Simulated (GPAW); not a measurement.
An input for GPAW 26.7.0 (AlN (P6_3/mmc)):

```python
import json
import numpy as np
from gpaw.mpi import world
from gpaw.response.g0w0 import G0W0

gw = G0W0('full.gpw',
    filename='gw',
    kpts=[0],
    bands=(6, 10),
    ecut=200.0,
    integrate_gamma='WS',
    ppa=True,
    ecut_extrapolation=True)
gw.calculate()
res = {mode: {k: v for k, v in r.items() if k != 'sigma_eskwn'}
       for mode, r in gw.all_results.items()}

if world.rank == 0:
    with open('result.json', 'w') as f:
        json.dump(res, f, default=lambda x: x.tolist())
```

```sh
mpirun -n 4 gpaw python run.py
```

The stored states that it reads are on a 3×3×4 mesh. Symmetry: P6_3/mmc, No. 194, hexagonal system. The conventional cell has a = 3.312 Å, b = 3.312 Å, c = 4.188 Å, α = 90.00°, β = 90.00°, γ = 120.00°. Nearest to Al lie 5 N at 1.91 to 2.09 Å. N has 5 Al at 1.91 to 2.09 Å nearest. Farther neighbours and most contacts between anions are not listed.

Estimate wall time and host memory on 4 MPI ranks of Arm Neoverse V1, shared host.

It took 73 s; on shared hardware allow 36 s to 2.4 min. Peak host memory was 1.3 GiB.

The screening grows as filled bands × empty bands × pairs of k points, times the square of the screening basis for the matrix.

[Paths, hosts, dates, memory and timing lines, banners, echoed tables and standing remarks are left out of the program output.]

[Logs are printed without paths, hosts, clocks, repeated set-up lines and the standing remarks that a program may print on its own settings, such as how far it seeks lower states.]

[Runs of the session that timed out or met a known fault of the program may be left out.]

[Hosts, paths, dates, database ids (printed as entryN), source tags and the programs' standing remarks are cut or masked in the printed files.]
